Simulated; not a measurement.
**How SnO (Romarchite) absorbs and reflects light**

What colour and refractive index does SnO (Romarchite) have at this level of theory?

Main program and level: unnamed code; DFT, PBE, plane-wave PAW, default files, scalar-relativistic, independent-particle optical response without local fields.

## Step 1: Set-up

It takes space group P4/nmm (No. 129, tetragonal). The conventional cell has a = 3.799 Å, b = 3.799 Å, c = 4.841 Å, α = 90.00°, β = 90.00°, γ = 90.00°. Nearest to Sn lie 4 O at 2.22 Å. Nearest to O lie 4 Sn at 2.22 Å. Farther neighbours and most contacts between anions are not listed.

## Step 2: Ground state and bands

First the ground state: is it a metal or has it a gap?

This step: DFT, PBE, plane-wave PAW, default files, scalar-relativistic, ground state.

input.yaml

```yaml
crystal:
  lattice:
    - [3.7986, 0.0, 0.0]
    - [0.0, 3.7986, 0.0]
    - [0.0, 0.0, 4.8408]
  atoms:
    - { symbol: Sn, position: [0.0, 0.5, 0.7631] }
    - { symbol: Sn, position: [0.5, 0.0, 0.2369] }
    - { symbol: O, position: [0.5, 0.5, 0.0] }
    - { symbol: O, position: [0.0, 0.0, 0.0] }
kpoints:
  mp_grid: { grid: [6, 6, 5] }
  band_path:
    path:
      - [[0.0, 0.0, 0.0], [0.0, 0.5, 0.0], [0.5, 0.5, 0.0], [0.0, 0.0, 0.0], [0.0, 0.0, 0.5], [0.0, 0.5, 0.5], [0.5, 0.5, 0.5], [0.0, 0.0, 0.5]]
      - [[0.0, 0.5, 0.0], [0.0, 0.5, 0.5]]
      - [[0.5, 0.5, 0.0], [0.5, 0.5, 0.5]]
    npoints: 5
scf:
  occupations: { method: fermi_dirac, width: 0.05 }
  n_extra_bands: 8
hamiltonian:
  xc: pbe
  pseudopotentials: { kind: paw }
output:
  forces: true
  stress: true
  populations: true
  write_bands: true
```

The run is started by

```sh
> dft run input.yaml --threads 4 --pin off --max-ram 8192MiB --backend cpu --events-out ev --progress --plain --runs-dir out
```

Numbers of over 12 decimals in the logs are rounded to 6 here.

Log:

```text
scf.n_extra_bands = 8 over 20 filled bands (N_el = 40.0): the run solves 28 bands
Engine: dft, x86_64-unknown-linux-gnu
Pseudopotentials: kind: paw
Pseudopotential: Sn, paw, valence charge 14, recommended cutoff 420 eV (normal), Sn.paw
Pseudopotential: O, paw, valence charge 6, recommended cutoff 420 eV (normal), O.paw
Functional definition: PBE
  parameter kappa = 0.804
  parameter beta = 0.066725
  exchange = pbe_x(kappa = kappa, mu = beta*pi^2/3)
  correlation = pbe_c(beta = beta)
Crystal: 4 atoms, lattice volume = 69.850 Å³
Basis set: ecut = 420 eV, 1361 PW (Γ), exchange–correlation on 54×54×72 points (8 copies of the dense FFT grid, shifted against one another)
Bands: 28, of which v1, the nominal top of the filled ones, is band 20 counted from 1 (19 counted from 0)
Symmetry: 16 space group operations
Space group: P4/nmm (ITA 129), of the structure as read, at distance tolerance 4.1e-5 Å
k-points: 30 of 180
Non-local potential: Sn, projectors of the file, l = 0: 2, l = 1: 2, l = 2: 2, l = 3: 2
Non-local potential: O, projectors of the file, l = 0: 2, l = 1: 2, l = 2: 1
PAW form: soft (Blöchl's): semilocal exchange-correlation on the pseudo side does not see the compensation charge
PAW one-centre angular grid: Sn, 590 points (default); XC on 64 Gauss nodes
PAW one-centre angular grid: O, 110 points (default); XC on 64 Gauss nodes
Initial density: superposition of atomic densities (neutral atoms: chi_scale 0, normalization atom), corrected by the library's trained network
Initial wavefunctions: pseudopotential atomic-orbital guess
Functional: x = pbe(κ = 0.804, μ = 0.219515), c = pbe(β = 0.066725)
SCF iter   1: F=—  HF=-13183.346557 eV  |F-HF|=—  |Δ(HF+E_count)|=         —  Δρ=1.60e-3  dr2=9.97e-4  ethr=1.77e-3  ⟨swp⟩=6.6  Hψ=4120  notcnv=0  defer=3
preconditioner: auto → Kerker (q_TF=auto, 2.486 Å⁻¹)  [metal: Δε(μ)=0.065 eV  Ē_g=20.250 eV  σ=0.050 eV  W_gap=0.31  n_scr=18 (ndim 8)  ℏωp=28.1 eV  f_vac=0.019  D(μ)=0.22/eV (n_scr^D=0)]
SCF iter   2: F=—  HF=-13183.346058 eV  |F-HF|=—  |Δ(HF+E_count)|=   4.99e-4  Δρ=9.76e-4  dr2=5.67e-4  ethr=2.49e-6  ⟨swp⟩=2.1  Hψ=1685  notcnv=0  defer=24
SCF iter   3: F=—  HF=-13183.346400 eV  |F-HF|=—  |Δ(HF+E_count)|=   3.43e-4  Δρ=4.43e-4  dr2=8.96e-5  ethr=1.42e-6  ⟨swp⟩=2.0  Hψ=1364  notcnv=0  defer=24
SCF iter   4: F=—  HF=-13183.346389 eV  |F-HF|=—  |Δ(HF+E_count)|=   1.09e-5  Δρ=1.72e-4  dr2=1.61e-5  ethr=2.24e-7  ⟨swp⟩=3.0  Hψ=1385  notcnv=0  defer=24
SCF iter   5: F=—  HF=-13183.346391 eV  |F-HF|=—  |Δ(HF+E_count)|=   1.08e-6  Δρ=9.42e-5  dr2=5.60e-6  ethr=4.02e-8  ⟨swp⟩=3.0  Hψ=1386  notcnv=0  defer=24
SCF iter   6: F=—  HF=-13183.346392 eV  |F-HF|=—  |Δ(HF+E_count)|=   1.08e-6  Δρ=3.21e-5  dr2=7.95e-7  ethr=1.40e-8  ⟨swp⟩=3.0  Hψ=1377  notcnv=0  defer=24
SCF iter   7: F=—  HF=-13183.346392 eV  |F-HF|=—  |Δ(HF+E_count)|=   2.31e-7  Δρ=1.15e-5  dr2=1.15e-7  ethr=1.99e-9  ⟨swp⟩=2.8  Hψ=1298  notcnv=0  defer=24
SCF iter   8: F=-13183.346392 eV  HF=-13183.346392 eV  |F-HF|=5.42e-9  |Δ(HF+E_count)|=   4.68e-8  Δρ=2.75e-6  dr2=5.69e-9  ethr=2.50e-10  ⟨swp⟩=8.6  Hψ=3483  notcnv=0
SCF 1 converged in 8 iterations: F = -13183.346392 eV  dr2 = 5.69e-9
  greatest PAW one-centre occupation: 0.994 electrons in one spin orbital (limit 2), on the Sn atom at site 1 (counted from 0), in its partial waves of l = 2
NSCF: frozen V_eff on 48 k-points
SCF converged after 8 iterations
Free energy (F): -13183.346392 eV
Harris-Foulkes:  -13183.346392 eV  (|F-HF|=5.42e-9)
Internal energy: -13183.344591 eV  (E = F + TS)
E sigma→0 (E₀):  -13183.345491 eV
Entropy (-TS):   -0.001801 eV (-0.450 meV/atom)
Fermi energy:    10.108941 eV
--- Per-component energies (eV) ---
  E_band       = -183.120408
  E_kinetic    = 725.305777
  E_local      = -2674.780374  (includes V_loc(G=0)·N_el)
  E_nonlocal   = 32.269801
  E_hartree    = 1448.906232
  E_xc         = -913.276829
  E_vxc        = -381.088806  (∫ρ·V_xc dr)
  E_paw        = -8589.468409  (= ΣΔE_a)
  E_vpaw       = -782.642757  (= ΣTr[D̂ρ^β])
  E_aug_tail   = 0.004834  (compensation charges beyond the density's cutoff)
  E_ewald      = -3212.305623
  E_smearing   = -0.001801  (= −TS)
  E_closure    = 0.000000  (closes the sum)
  Σ components = -13183.346392   (vs F -13183.346392, Δ=0.00e0)
--- Forces (eV/Å), atoms counted from 1 ---
  atom   1  Sn     0.00000000     0.00000000    -0.51611914
  atom   2  Sn     0.00000000     0.00000000     0.51611914
  atom   3  O      0.00000000     0.00000000    -0.00000000
  atom   4  O      0.00000000     0.00000000     0.00000000
  max |Σ_I F_I| component: 1.67e-16 eV/Å
--- Stress (GPa, compression-positive) ---
        5.138317       0.000000       0.000000
        0.000000       5.138317       0.000000
        0.000000       0.000000       4.034565
  P = ⅓ Tr σ = 4.7704 GPa (47.704 kbar)
--- Band table (eV; the first three rows and the last of 30) ---
  k-point 0: bands = [... 16 lower, 6.5193, 6.8217, 6.8217, 10.0817, 12.1957, 14.4211, 14.7627, 14.7627, ... 4 higher]
  k-point 1: bands = [... 16 lower, 6.4958, 6.8167, 6.8167, 9.6865, 11.8332, 13.8578, 13.8578, 14.4538, ... 4 higher]
  k-point 2: bands = [... 16 lower, 6.4587, 6.8065, 6.8065, 8.3601, 11.7644, 13.1337, 13.1337, 13.8811, ... 4 higher]
  k-point 29: bands = [... 16 lower, 7.4293, 7.4293, 7.4873, 7.4873, 11.9976, 11.9976, 14.5590, 14.5590, ... 4 higher]
--- Löwdin populations: 4 sites ---
  site symbol       q [e]
     0     Sn     13.1693
     1     Sn     13.1693
     2      O      6.7612
     3      O      6.7612
  spilling = 0.003476 (of n_electrons = 40.000000)
```

The job ended after 7 s (4 threads of AMD EPYC (Zen 3), shared host; peak memory 0.41 GiB; 15 s of CPU time).

The column dr2 measures how far the density is from self-consistency, as an energy; F and HF (Harris–Foulkes) agree once it is small.

Numbers from this step:

| Quantity | Value |
| --- | --- |
| free energy | -13183.3464 eV |
| Fermi energy | 10.11 eV |
| electrons | 40 |
| symmetry operations | 16 |
| pressure | 4.770 GPa |
| volume | 69.85 Å³ |
| gap on the path | 0.05762 eV |
| least direct gap on the path | 1.991 eV |

The gap, 0.06 eV, is so small that the occupations stay smeared, and the carriers that the smearing makes get a Drude term. The cell is left with a pressure of 4.8 GPa and forces up to 0.52 eV/Å, as it stands unrelaxed at this level.

Electronic bands along the path, in eV, zero at the Fermi level; v1 is the highest filled band, c1 the lowest empty one:

```csv
point,v4,v3,v2,v1,c1,c2,c3,c4
Γ,-3.59,-3.29,-3.29,-0.03,2.09,4.31,4.65,4.65
0.40 of the way,-4.09,-3.63,-3.58,-0.25,2.95,3.10,4.91,4.92
X,-4.97,-4.97,-2.79,-2.79,3.15,3.15,5.89,5.89
0.40 of the way,-3.95,-3.95,-2.58,-2.58,2.29,2.29,4.94,4.94
M,-2.62,-2.62,-1.96,-1.96,0.03,0.03,4.43,4.43
0.40 of the way,-4.25,-3.87,-2.81,-1.10,1.33,2.49,4.25,4.99
Γ,-3.59,-3.29,-3.29,-0.03,2.09,4.31,4.65,4.65
0.40 of the way,-3.61,-3.29,-3.29,-0.42,1.72,3.75,3.75,4.34
Z,-3.30,-3.30,-3.17,-2.32,1.69,2.93,2.93,3.64
0.40 of the way,-3.97,-3.64,-2.21,-1.79,1.43,2.54,3.35,5.43
R,-4.93,-4.93,-1.83,-1.83,2.54,2.54,5.40,5.40
0.40 of the way,-3.76,-3.76,-2.06,-2.06,2.71,2.71,3.97,3.97
A,-2.75,-2.75,-2.62,-2.62,2.29,2.29,4.00,4.00
0.60 of the way,-4.56,-2.99,-2.16,-1.85,1.41,2.71,3.22,6.32
Z,-3.30,-3.30,-3.17,-2.32,1.69,2.93,2.93,3.64
jump to X,-4.97,-4.97,-2.79,-2.79,3.15,3.15,5.89,5.89
0.40 of the way,-4.96,-4.96,-2.43,-2.43,2.93,2.93,5.71,5.71
R,-4.93,-4.93,-1.83,-1.83,2.54,2.54,5.40,5.40
jump to M,-2.62,-2.62,-1.96,-1.96,0.03,0.03,4.43,4.43
0.60 of the way,-2.62,-2.62,-2.50,-2.50,1.21,1.21,5.25,5.25
A,-2.75,-2.75,-2.62,-2.62,2.29,2.29,4.00,4.00
```

## Step 3: Spectrum

The spectrum is a sum over vertical transitions between filled and empty bands at the fixed density, so many empty bands are needed.

This step: DFT, PBE, plane-wave PAW, default files, scalar-relativistic, independent-particle optical response without local fields.

input.yaml, the sections that differ from step 2:

```yaml
kpoints:
  mp_grid: { grid: [8, 8, 7] }
scf:
  occupations: { method: fermi_dirac, width: 0.05 }
output:
  optics:
    e_range: [0, 14]
    de: 0.05
    sigma: 0.1
    drude_damping: 0.05
    nscf_kmesh: { grid: [8, 8, 6] }
    bands: { spectra_wanted_up_to: 14 }
# crystal, hamiltonian: as in step 2
```

Log:

```text
[...]
Crystal: 4 atoms, lattice volume = 69.850 Å³
Basis set: ecut = 420 eV, 1361 PW (Γ)
Bands: 24, of which v1, the nominal top of the filled ones, is band 20 counted from 1 (19 counted from 0)
Symmetry: 16 space group operations
[...]
k-points: 60 of 448
[...]
SCF iter   1: F=—  HF=-13183.346066 eV  |F-HF|=—  |Δ(HF+E_count)|=         —  Δρ=1.57e-3  dr2=1.02e-3  ethr=1.77e-3  ⟨swp⟩=6.0  Hψ=6653  notcnv=0
[...]
SCF iter  10: F=-13183.346232 eV  HF=-13183.346232 eV  |F-HF|=7.28e-12  |Δ(HF+E_count)|=  3.82e-11  Δρ=4.89e-8  dr2=3.05e-12  ethr=1.00e-12  ⟨swp⟩=3.2  Hψ=3246  notcnv=0
SCF 1 converged in 10 iterations: F = -13183.346232 eV  dr2 = 3.05e-12
[...]
NSCF: frozen V_eff on 60 k-points
output.optics: what the bands over the 48 summed would add to eps1, eps2 and the energy-loss function is held between a lower and an upper bound (8 Lanczos steps). eps1, eps2 and their loss function (loss_summed_bands) are given on every row as the summed bands alone make them. Along an axis, on a row where the two bounds hold the loss function to about 1 % of the greater of itself and 0.5 % of |1/eps|, its cell (loss_completed) is given, with the completed eps1 and eps2 that it is formed of (a cell that is left empty reads nan in the table and null in the record). The two bounds hold it so along every axis on all 280 rows up to 14.000 eV. [rest of the remark cut]
SCF converged after 10 iterations
Free energy (F): -13183.346232 eV
[...]
Internal energy: -13183.345094 eV  (E = F + TS)
E sigma→0 (E₀):  -13183.345663 eV
Entropy (-TS):   -0.001138 eV (-0.284 meV/atom)
Fermi energy:    10.150616 eV
[...]
--- Band table (eV; the first three rows and the last of 60) ---
  k-point 0: bands = [... 16 lower, 6.5203, 6.8227, 6.8227, 10.0823, 12.1965, 14.4216, 14.7628, 14.7628]
  k-point 1: bands = [... 16 lower, 6.5069, 6.8201, 6.8201, 9.8960, 11.9556, 14.1622, 14.1622, 14.5033]
  k-point 2: bands = [... 16 lower, 6.4792, 6.8134, 6.8134, 9.2085, 11.7437, 13.4702, 13.4702, 14.2303]
  k-point 59: bands = [... 16 lower, 7.3970, 7.3970, 7.4883, 7.4883, 12.1697, 12.1697, 14.3604, 14.3604]
```

It took 2.2 min on 4 threads; peak memory 1.1 GiB; 7.4 min of CPU time.

Read-outs, printed or worked out from the files:

* main peak of the optical conductivity above 1 eV, first axis: 3.155 eV
* Drude plasma energy, first axis: 0.4760 eV
* bands summed: 48
* spectra valid up to: 22.86 eV
* program's estimate of the k-sum error in Im epsilon: 0.05 %
* electrons in the f-sum: 21.23

The Im ε has structure finer than the step of the table below, so its rows give means over 0.5 eV, whole bins alone (the curve runs from 0.3 to 14 eV). Peaks (eV: height): E ∥ x or y 3.15: 18.4; E ∥ z 2.85: 5.85, 4.75: 14.4, 6.90: 7.55.

Table of Im ε by photon energy; means over each step:

```csv
photon energy (eV),E ∥ x or y,E ∥ z
1.0,0.0129,0.00951
1.5,0.00356,0.00262
2.0,1.13,0.716
2.5,6.03,3.03
3.0,16.1,4.79
3.5,11.0,6.13
4.0,8.74,9.75
4.5,9.64,12.7
5.0,7.90,9.58
5.5,4.92,5.03
6.0,3.70,3.83
6.5,3.23,5.23
7.0,3.44,6.68
7.5,3.28,3.10
8.0,4.04,2.39
8.5,4.25,2.24
9.0,2.94,2.23
9.5,2.58,2.28
10.0,2.69,1.94
10.5,2.46,2.16
11.0,2.38,2.69
11.5,1.55,2.44
12.0,1.05,1.71
12.5,1.11,1.46
13.0,0.777,0.886
13.5,0.801,0.796
```

The Re ε by photon energy:

```csv
photon energy (eV),E ∥ x or y,E ∥ z
0.5,8.11,6.69
1.0,9.27,7.48
1.5,10.5,8.2
2.0,14.0,10.2
2.5,15.6,10.4
3.0,11.7,8.2
3.5,1.90,11.6
4.0,3.09,8.16
4.5,2.71,5.96
5.0,-2.34,-3.72
5.5,-0.740,-0.397
6.0,-0.577,0.552
6.5,0.594,2.56
7.0,0.698,-1.28
7.5,1.05,-1.83
8.0,1.34,-0.427
8.5,-0.402,-0.157
9.0,-0.596,0.373
9.5,-0.195,0.0682
10.0,0.0133,0.535
10.5,-0.364,0.580
11.0,-0.532,0.434
11.5,-0.939,-0.877
12.0,-0.314,-0.432
12.5,-0.0779,-0.347
13.0,0.0868,-0.313
13.5,0.385,0.167
14.0,0.525,0.396
```

Reflectivity at normal incidence against photon energy; read off at these points:

```csv
photon energy (eV),E ∥ x or y (%),E ∥ z (%)
0.500,23.1,19.6
0.750,24.6,20.8
1.000,25.6,21.6
1.250,26.6,22.3
1.500,27.9,23.3
1.750,29.8,24.6
2.000,33.4,27.4
2.250,35.8,28.4
2.500,37.2,28.7
2.750,42.9,31.8
3.000,45.4,27.6
3.200,48.2,28.0
3.250,47.7,28.5
3.500,39.3,33.4
3.750,35.4,35.4
4.000,34.6,36.1
4.250,35.0,37.1
4.500,37.8,41.1
4.750,42.0,46.9
4.950,45.5,52.0
5.000,46.0,51.1
5.050,46.1,49.6
5.250,40.5,41.2
5.500,34.6,33.2
5.750,35.0,31.2
6.000,30.5,23.8
6.250,24.7,19.5
6.500,20.7,25.8
6.750,21.3,31.8
7.000,21.8,41.3
7.200,21.0,47.5
7.250,20.6,47.3
7.500,19.2,42.4
7.750,19.7,33.1
8.000,23.5,26.2
8.250,25.4,24.4
8.500,31.6,22.5
8.600,32.4,20.7
8.750,31.6,19.0
9.000,29.0,17.0
9.250,25.2,19.0
9.500,24.4,20.7
9.750,21.8,18.8
10.000,22.7,13.5
10.250,26.1,16.1
10.350,26.9,16.2
10.500,25.6,14.8
10.750,25.0,15.5
11.000,27.9,19.1
11.250,34.1,23.6
11.500,36.2,32.1
11.550,36.4,31.5
11.750,33.5,26.5
12.000,25.3,25.7
12.250,19.4,25.3
12.500,19.0,24.4
12.750,23.6,30.5
13.000,15.0,27.7
13.250,10.6,17.6
13.500,8.32,12.8
13.750,7.33,11.4
14.000,6.50,7.38
```

Refractive index n and extinction k against photon energy:

```csv
photon energy (eV),"n, E ∥ x or y","k, E ∥ x or y","n, E ∥ z","k, E ∥ z"
1,3.05,0.00186,2.73,0.00152
2,3.74,0.0776,3.20,0.0416
3,4.00,2.08,2.97,0.798
4,2.48,1.75,3.24,1.52
5,1.74,2.32,1.71,2.58
6,1.24,1.45,1.47,1.27
7,1.45,1.19,1.76,2.09
8,1.71,1.26,0.992,1.19
9,1.08,1.32,1.13,0.956
10,1.16,1.16,1.10,0.821
11,1.03,1.26,1.25,1.06
12,0.624,0.839,0.832,1.06
13,0.641,0.570,0.532,0.772
14,0.865,0.471,0.764,0.433
```

Values under 1 per cm are given as 1. The absorption coefficient by photon energy:

```csv
photon energy (eV),E ∥ x or y (1/cm),E ∥ z (1/cm)
0.5,798,648
1.0,188,154
1.5,78.7,65.7
2.0,15722,8432
2.5,1.7e5,1.1e5
3.0,6.3e5,2.4e5
3.5,7.3e5,3.0e5
4.0,7.1e5,6.2e5
4.5,8.9e5,9.3e5
5.0,1.2e6,1.3e6
5.5,9.5e5,9.3e5
6.0,8.8e5,7.7e5
6.5,7.5e5,8.7e5
7.0,8.4e5,1.5e6
7.5,8.2e5,1.2e6
8.0,1.0e6,9.6e5
8.5,1.4e6,9.3e5
9.0,1.2e6,8.7e5
9.5,1.1e6,1.0e6
10.0,1.2e6,8.3e5
10.5,1.3e6,9.4e5
11.0,1.4e6,1.2e6
11.5,1.4e6,1.5e6
12.0,1.0e6,1.3e6
12.5,9.9e5,1.2e6
13.0,7.5e5,1.0e6
13.5,6.8e5,7.8e5
14.0,6.7e5,6.2e5
```

Optical constants at common wavelengths, from n + ik = √ε:

```csv
wavelength (nm),n xy,k xy,R (%) xy,1/α xy,n z,k z,R (%) z,1/α z
1550,2.98,0.004,24.8,33 µm,2.69,0.003,21.0,41 µm
1064,3.10,0.001,26.2,73 µm,2.77,0.001,22.1,89 µm
800,3.27,0.000,28.2,137 µm,2.88,0.000,23.5,164 µm
633,3.67,0.039,32.7,1.3 µm,3.14,0.017,26.8,3.0 µm
532,3.94,0.556,36.2,76 nm,3.23,0.379,28.3,112 nm
365,2.58,2.290,42.9,13 nm,3.36,0.671,30.9,43 nm
248,1.75,2.320,46.0,8.5 nm,1.72,2.581,51.1,7.6 nm
```

In reflection the computed colour is faintly blue: x = 0.299, y = 0.312, luminous reflectivity 33 %.

## Step 4: What came out

```yaml
gap_on_the_path: 0.0576 eV
least_direct_gap_on_the_path: 1.99 eV
main_peak_of_the_optical_conductivity_above_1_ev_first_axis: 3.15 eV
drude_plasma_energy_first_axis: 0.476 eV
```

In words: At this level (PBE, independent particles) SnO is a semimetal or has a tiny gap, with few carriers whose number hangs on mesh and smearing, and a Drude plasma energy of 0.5 eV along x, 0.5 eV along y and 0.4 eV along z; it reflects 36 % at 550 nm for E ∥ x. Along x the bare Drude plasma energy is 0.5 eV; Re ε first rises through zero at 0.15 eV, far lower, because interband transitions screen the carriers. Im ε is 2.9 there, so the loss peak at that energy is weak. In reflection the computed colour is faintly blue: x = 0.299, y = 0.312, luminous reflectivity 33 %. In the base run ε includes the program's bounded estimate of what the bands above those summed add. The carriers' damping of 0.05 eV is typed, not computed; at 0.8 eV the carriers give 100 % of Im ε along the first axis; the rest comes from the sum over bands, which at low energy also holds close bands and the noise of the mesh. Spin-orbit coupling is left out although heavy atoms are present. The gap is so small that the smearing puts carriers across it; at a true gap they would be absent, and excitons are missing too. The Fermi-Dirac width of 0.05 eV acts as an electron temperature of 580 K in the carriers' term.

[Logs are printed without paths, hosts, clocks, repeated set-up lines and the standing remarks that a program may print on its own settings, such as how far it seeks lower states.]

[Hosts, paths, dates, database ids (printed as entryN), source tags and the programs' standing remarks are cut or masked in the printed files.]
